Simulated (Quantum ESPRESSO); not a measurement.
# λ and ρ(T) of Cd (P6_3/mmc) from pw.x, ph.x and EPW, part 4 of 6

How strongly do phonons scatter the electrons of Cd (P6_3/mmc), and how dense must the meshes be?

Quantum ESPRESSO 7.5; DFT LDA, scalar-relativistic, plane waves, PseudoDojo 0.4.1 norm-conserving pseudopotentials.

So far, coupling constant λ: step 8 (coupling and Tc: fine k 16×16×8, q 8×8×4, width 0.15 eV …) 0.484. Also resistivity at 300 K (μΩ cm): step 9 (resistivity: fine k 20×20×8, q 10×10×4, adaptive width …) 18.6.

## Step 10: Resistivity, input with a fault, fine q mesh 16×16×8, fine mesh 16×16×8

A variant of the settings follows.

Input file bad.in:

```
--
&INPUTEPW
  prefix        = 'x'
  outdir        = './tmp'
  dvscf_dir     = './save'
  elph          = .true.
  etf_mem       = 1
  nbndsub       = 18
  bands_skipped = 'exclude_bands = 1-8'
  use_ws        = .true.
  vme           = 'wannier'
  asr_typ       = 'crystal'
  nk1           = 8
  nk2           = 8
  nk3           = 4
  nq1           = 4
  nq2           = 4
  nq3           = 2
  amass(1)      = 112.414
  epwwrite      = .false.
  epwread       = .true.
  wannierize    = .false.
  nkf1          = 16
  nkf2          = 16
  nkf3          = 8
  nqf1          = 16
  nqf2          = 16
  nqf3          = 8
  mp_mesh_k     = .true.
  scattering    = .true.
  iterative_bte = .true.
  epmatkqread   = .false.
  assume_metal  = .true.
  int_mob       = .false.
  carrier       = .false.
  ngaussw       = -99
  mob_maxiter   = 200
  broyden_beta  = 0.7
  fsthick       = 0.05
  degaussw      = 0.0
  nstemp        = 6
  temps         = 150 200 273 300 400 500
  restart       = .false.
  selecqread    = .false.
/
```

Started as:

```console
OMP_NUM_THREADS=1 mpirun -n 8 epw.x -nk 8 -in bad.in > bad.out
```

Output:

```text
[the first part of the log is left out]
     =============================================================================================
     Start solving iterative Boltzmann Transport Equation
     =============================================================================================
     Iteration number:         1
     =============================================================================================
       Temp     Fermi        DOS        Population SR                 Conductivity
        [K]      [eV]    [states/Ry] [carriers per cell]               [Ohm.cm]^-1
     =============================================================================================
      150.000  16.3379   0.24535E-02  -0.56843E-13    0.240504E+07    0.000000E+00    0.000000E+00
                                       0.00000E+00    0.245899E-11    0.240504E+07    0.000000E+00
                                       0.00000E+00    0.000000E+00    0.000000E+00    0.716476E+05
      200.000  16.3359   0.33677E-03   0.28422E-13    0.145722E+07    0.122950E-11    0.000000E+00
                                       0.00000E+00    0.491798E-11    0.145722E+07    0.000000E+00
                                       0.00000E+00    0.000000E+00    0.000000E+00    0.457195E+05
      273.000  16.3357   0.27807E-03   0.00000E+00    0.848954E+06    0.614748E-12    0.000000E+00
                                       0.00000E+00    0.000000E+00    0.848954E+06    0.000000E+00
                                       0.00000E+00    0.000000E+00    0.000000E+00    0.281186E+05
      300.000  16.3362   0.45787E-03   0.42633E-13    0.718428E+06    0.000000E+00    0.000000E+00
                                       0.00000E+00   -0.614748E-12    0.718428E+06    0.000000E+00
                                       0.00000E+00    0.000000E+00    0.000000E+00    0.241449E+05
      400.000  16.3392   0.94606E-02   0.00000E+00    0.424506E+06    0.307374E-12    0.000000E+00
                                       0.00000E+00    0.000000E+00    0.424506E+06    0.000000E+00
                                       0.00000E+00    0.000000E+00    0.000000E+00    0.147542E+05
      500.000  16.3424   0.22797E+00   0.14211E-13    0.277897E+06    0.000000E+00    0.000000E+00
                                       0.00000E+00    0.307374E-12    0.277897E+06    0.000000E+00
                                       0.00000E+00    0.000000E+00    0.000000E+00    0.976864E+04
                                                      0.240504E+07    Max error
     [...]
     Iteration number:        26
     =============================================================================================
       Temp     Fermi        DOS        Population SR                 Conductivity
        [K]      [eV]    [states/Ry] [carriers per cell]               [Ohm.cm]^-1
     =============================================================================================
      150.000  16.3379   0.24535E-02  -0.56843E-13    0.242620E+07    0.000000E+00    0.000000E+00
                                       0.00000E+00    0.491798E-11    0.242620E+07    0.000000E+00
                                       0.00000E+00    0.000000E+00    0.000000E+00    0.719279E+05
      200.000  16.3359   0.33677E-03   0.00000E+00    0.147021E+07    0.122950E-11    0.000000E+00
                                       0.00000E+00   -0.491798E-11    0.147021E+07    0.000000E+00
                                       0.00000E+00    0.000000E+00    0.000000E+00    0.458997E+05
      273.000  16.3357   0.27807E-03   0.00000E+00    0.856576E+06    0.614748E-12    0.000000E+00
                                       0.00000E+00    0.245899E-11    0.856576E+06    0.000000E+00
                                       0.00000E+00    0.000000E+00    0.000000E+00    0.282294E+05
      300.000  16.3362   0.45787E-03  -0.14211E-13    0.724887E+06    0.000000E+00    0.000000E+00
                                       0.00000E+00   -0.122950E-11    0.724887E+06    0.000000E+00
                                       0.00000E+00    0.000000E+00    0.000000E+00    0.242399E+05
      400.000  16.3392   0.94606E-02   0.00000E+00    0.428338E+06    0.000000E+00    0.000000E+00
                                       0.00000E+00    0.000000E+00    0.428338E+06    0.000000E+00
                                       0.00000E+00    0.000000E+00    0.000000E+00    0.148121E+05
      500.000  16.3424   0.22797E+00  -0.71054E-14    0.280415E+06    0.000000E+00    0.000000E+00
                                       0.00000E+00    0.000000E+00    0.280415E+06    0.000000E+00
                                       0.00000E+00    0.000000E+00    0.000000E+00    0.980687E+04
                                                      0.734814E-06    Max error
```

Wall time 24 s (8 MPI ranks of Arm Neoverse V1, shared host); 3.2 min of CPU time.

This step gave:

| Property | Result |
| --- | --- |
| iterations | 26 |
| resistivity at 300 K | 14.67 μΩ cm |

Resistivity, by row:

```csv
T (K),rho_xx (μΩ cm),rho_yy,rho_zz,"relaxation-time approximation, mean of the axes (μΩ cm)"
150,0.4122,0.4122,13.9,4.658
200,0.6802,0.6802,21.79,7.323
273,1.167,1.167,35.42,11.95
300,1.379,1.379,41.25,13.93
400,2.335,2.335,67.51,22.86
500,3.566,3.566,102,34.56
```

This input has a window narrower than the thermal spread, and its ρ(300 K) = 14.7 μΩ cm is no result.

## Step 11: Resistivity: fine k 26×26×12, q 13×13×6, adaptive width, window 0.32 eV

At these temperatures only states within a few k_B T of the Fermi level carry current, so the mesh must be dense; it is refined.

bte-2.in, as its differences from bad.in of step 10:

```diff
@@ -22,8 +22,8 @@
   wannierize    = .false.
-  nkf1          = 16
-  nkf2          = 16
-  nkf3          = 8
-  nqf1          = 16
-  nqf2          = 16
-  nqf3          = 8
+  nkf1          = 26
+  nkf2          = 26
+  nkf3          = 12
+  nqf1          = 13
+  nqf2          = 13
+  nqf3          = 6
   mp_mesh_k     = .true.
@@ -38,3 +38,3 @@
   broyden_beta  = 0.7
-  fsthick       = 0.05
+  fsthick       = 0.32
   degaussw      = 0.0
```

Started as:

```console
OMP_NUM_THREADS=1 mpirun -n 8 epw.x -nk 8 -in bte-2.in > bte-2.out
```

Output:

```text
[the first part of the log is left out]
     =============================================================================================
     Start solving iterative Boltzmann Transport Equation
     =============================================================================================
     Iteration number:         1
     =============================================================================================
       Temp     Fermi        DOS        Population SR                 Conductivity
        [K]      [eV]    [states/Ry] [carriers per cell]               [Ohm.cm]^-1
     =============================================================================================
      150.000  16.3647   0.34912E+01   0.84377E-14    0.221968E+06    0.306173E-12    0.000000E+00
                                       0.00000E+00    0.306173E-12    0.221968E+06   -0.271992E-15
                                       0.00000E+00    0.000000E+00   -0.349617E-15    0.446610E+06
      200.000  16.3664   0.93317E+01   0.00000E+00    0.171482E+06   -0.310376E-12    0.000000E+00
                                       0.00000E+00    0.305573E-12    0.171482E+06    0.149548E-14
                                       0.00000E+00    0.000000E+00    0.292387E-14    0.316107E+06
      273.000  16.3681   0.74787E+01  -0.62172E-14    0.131693E+06   -0.149485E-12    0.000000E+00
                                      -0.35527E-14   -0.303171E-12    0.131693E+06    0.283472E-14
                                       0.00000E+00    0.000000E+00    0.652351E-16    0.209006E+06
      300.000  16.3685   0.57942E+01  -0.24147E-14    0.121565E+06   -0.153087E-12    0.000000E+00
                                       0.00000E+00    0.480272E-14    0.121565E+06    0.153490E-14
                                       0.00000E+00    0.000000E+00   -0.133519E-14    0.184171E+06
      400.000  16.3696   0.26558E+01   0.13323E-14    0.949434E+05    0.148880E-12    0.000000E+00
                                      -0.17764E-14   -0.157289E-12    0.949434E+05    0.867461E-15
                                       0.00000E+00    0.000000E+00   -0.213623E-14    0.127207E+06
      500.000  16.3699   0.21015E+01  -0.32754E-14    0.776752E+05   -0.152477E-12    0.000000E+00
                                       0.00000E+00    0.360204E-14    0.776752E+05    0.223845E-15
                                       0.00000E+00    0.000000E+00   -0.276302E-14    0.974051E+05
                                                      0.446610E+06    Max error
     [...]
     Iteration number:        18
     =============================================================================================
       Temp     Fermi        DOS        Population SR                 Conductivity
        [K]      [eV]    [states/Ry] [carriers per cell]               [Ohm.cm]^-1
     =============================================================================================
      150.000  16.3647   0.34912E+01  -0.57732E-14    0.223173E+06   -0.308575E-12    0.000000E+00
                                       0.00000E+00    0.306173E-12    0.223173E+06    0.754580E-15
                                       0.00000E+00    0.000000E+00    0.344623E-15    0.455896E+06
      200.000  16.3664   0.93317E+01   0.13323E-13    0.172530E+06    0.300170E-14    0.000000E+00
                                       0.00000E+00   -0.616549E-12    0.172530E+06    0.136952E-14
                                       0.00000E+00    0.000000E+00   -0.116667E-14    0.323217E+06
      273.000  16.3681   0.74787E+01  -0.71054E-14    0.132595E+06   -0.480272E-14    0.000000E+00
                                       0.00000E+00    0.301971E-12    0.132595E+06    0.275042E-14
                                       0.00000E+00    0.000000E+00    0.171906E-15    0.213936E+06
      300.000  16.3685   0.57942E+01   0.13600E-14    0.122452E+06   -0.158490E-12    0.000000E+00
                                       0.00000E+00    0.157889E-12    0.122452E+06    0.146141E-14
                                       0.00000E+00    0.000000E+00   -0.123402E-14    0.188621E+06
      400.000  16.3696   0.26558E+01  -0.17208E-14    0.956646E+05    0.359735E-14    0.000000E+00
                                       0.00000E+00   -0.360204E-14    0.956646E+05    0.816579E-15
                                       0.00000E+00    0.000000E+00   -0.205362E-14    0.130328E+06
      500.000  16.3699   0.21015E+01  -0.34970E-14    0.782604E+05    0.121006E-14    0.000000E+00
                                       0.88818E-15    0.601278E-14    0.782604E+05    0.187422E-15
                                       0.00000E+00    0.000000E+00   -0.268546E-14    0.998456E+05
                                                      0.419794E-06    Max error
```

Run time: 2.6 min. Hardware: 8 MPI ranks.

Numbers from this step:

| Item | Value |
| --- | --- |
| iterations | 18 |
| resistivity at 300 K | 7.212 μΩ cm |

Resistivity, by row:

```csv
T (K),rho_xx (μΩ cm),rho_yy,rho_zz,"relaxation-time approximation, mean of the axes (μΩ cm)"
150,4.481,4.481,2.193,3.615
200,5.796,5.796,3.094,4.745
273,7.542,7.542,4.674,6.356
300,8.166,8.166,5.302,6.948
400,10.45,10.45,7.673,9.156
500,12.78,12.78,10.02,11.38
```

ρ(300 K) = 7.21 μΩ cm, mean of the axes, against 18.6 before (-61 %); the relaxation-time start gave 6.95. The largest adaptive width printed is 0.91 eV, against a window of 0.32 eV outside which no state is counted.

## Step 12: Coupling and Tc: fine k 26×26×12, q 13×13×6, width 0.1 eV, window 0.41 eV

The sum is repeated with other meshes, delta width and window to test it.

Input file a2f-2.in:

```
--
&INPUTEPW
  prefix           = 'x'
  outdir           = './tmp'
  dvscf_dir        = './save'
  elph             = .true.
  etf_mem          = 1
  nbndsub          = 18
  bands_skipped    = 'exclude_bands = 1-8'
  use_ws           = .true.
  vme              = 'wannier'
  asr_typ          = 'crystal'
  nk1              = 8
  nk2              = 8
  nk3              = 4
  nq1              = 4
  nq2              = 4
  nq3              = 2
  amass(1)         = 112.414
  epwwrite         = .false.
  epwread          = .true.
  wannierize       = .false.
  nkf1             = 26
  nkf2             = 26
  nkf3             = 12
  nqf1             = 13
  nqf2             = 13
  nqf3             = 6
  mp_mesh_k        = .true.
  ephwrite         = .true.
  eliashberg       = .true.
  liso             = .true.
  limag            = .true.
  tc_linear        = .true.
  tc_linear_solver = 'lapack'
  fsthick          = 0.41
  degaussw         = 0.1
  degaussq         = 0.5
  nqstep           = 500
  muc              = 0.13
  wscut            = 0.3
  nsiter           = 500
  nstemp           = 7
  temps            = 0.5 1.0 2.0 4.0 8.0 16.0 32.0
/
```

Started as:

```console
OMP_NUM_THREADS=1 mpirun -n 8 epw.x -nk 8 -in a2f-2.in > a2f-2.out
```

Output:

```text
[the first part of the log is left out]
            Electron smearing (eV) =    0.100000000000000D+00
                 Fermi window (eV) =    0.410000000000000D+00
     Finish writing .ephmat files
     ===================================================================
     Memory usage:  VmHWM =        86Mb
                   VmPeak =       562Mb
     ===================================================================
     Finish writing dos file x.dos
     Finish writing phdos files x.phdos and x.phdos_proj
     ===================================================================
     Solve isotropic Eliashberg equations
     ===================================================================
     Finish reading freq file
                  Fermi level (eV) =     1.6369690105E+01
     DOS(states/spin/eV/Unit Cell) =     3.6315525999E-01
            Electron smearing (eV) =     1.0000000000E-01
                 Fermi window (eV) =     4.1000000000E-01
     Nr irreducible k-points within the Fermi shell =       105 out of       490
           2 bands within the Fermi window
     Finish reading egnv file
     Max nr of q-points =       218
     Finish reading ikmap files
     Start reading .ephmat files
     Finish reading .ephmat files
     a2f file is not found to estimate initial gap: calculating a2f files
     Finish reading a2f file
     Electron-phonon coupling strength =    0.5209662
     Estimated Tc using McMillan expression =   0.7126 K for muc =   0.1300
     Estimated Tc using Allen-Dynes modified McMillan expression =   0.7286 K
     Estimated Tc using SISSO machine learning model =   0.6962 K
     Estimated w_log =   6.8542 meV
     Estimated BCS superconducting gap using McMillan Tc =   0.1081 meV
     WARNING WARNING WARNING
     The code may crash since tempsmax =   32.000 K is larger than McMillan Tc =     0.713 K
     Start: Solving (isotropic) linearized Eliashberg equation with solver = lapack
     For the first Temp.    0.50  K
       Total number of frequency points nsiw(     1) =   1108
       Cutoff frequency wscut =     0.3001
     Superconducting transition temp. Tc is the one which has Max. eigenvalue close to 1
      -----------------------------------------------------------------
             Temp.       Max.         nsiw     wscut    Nr. of iters
             (K)       eigenvalue    (itemp)   (eV)      to Converge
      -----------------------------------------------------------------
             0.50      1.3104593     1108      0.3001        1
             1.00      1.0531640      554      0.3002        1
             2.00      0.8013415      277      0.3005        1
             4.00      0.5593245      139      0.3021        1
             8.00      0.3366831       69      0.3010        1
            16.00      0.1580355       35      0.3075        1
            32.00      0.0508163       17      0.3032        1
      -----------------------------------------------------------------
     Finish: Solving (isotropic) linearized Eliashberg equation
```

Wall time 3.3 min (8 MPI ranks); 27 min of CPU time.

This step gave:

| Property | Result |
| --- | --- |
| coupling constant λ | 0.5210 |
| log mean phonon energy ħω_log | 6.854 meV |
| density of states at the Fermi level | 0.3632 states/eV a spin and cell |
| Fermi level on the fine mesh | 16.37 eV |

Table of a2F by phonon energy; read off at these points:

```csv
phonon energy (meV),a2F
0.50,5.9e-4
1.00,0.00966
1.50,0.0284
2.00,0.0229
2.50,0.0289
3.00,0.0467
3.50,0.0678
4.00,0.0839
4.50,0.0976
5.00,0.118
5.50,0.160
6.00,0.198
6.40,0.206
6.50,0.204
7.00,0.190
7.50,0.159
8.00,0.135
8.50,0.146
9.00,0.142
9.50,0.133
10.00,0.107
10.50,0.117
11.00,0.122
11.50,0.104
12.00,0.0874
12.50,0.0846
13.00,0.0810
13.50,0.0888
14.00,0.125
14.50,0.191
15.00,0.259
15.50,0.267
15.86,0.269
16.00,0.267
16.50,0.220
17.00,0.134
17.50,0.0551
18.00,0.00863
18.50,2.9e-4
19.00,0
```

λ = 0.521 and ħω_log = 6.85 meV, against 0.484 and 7.65 with fine k 16×16×8, q 8×8×4, width 0.15 eV (+8 % in λ). The eigenvalue passes 1 near 1.2 K.

[end of part 4 of 6]

[The logs of pw.x and epw.x are selected lines.]

[Logs are printed without paths, hosts, clocks, repeated set-up lines and the standing remarks that a program may print on its own settings, such as how far it seeks lower states.]

[Hosts, paths, dates, database ids (printed as entryN), source tags and the programs' standing remarks are cut or masked in the printed files.]
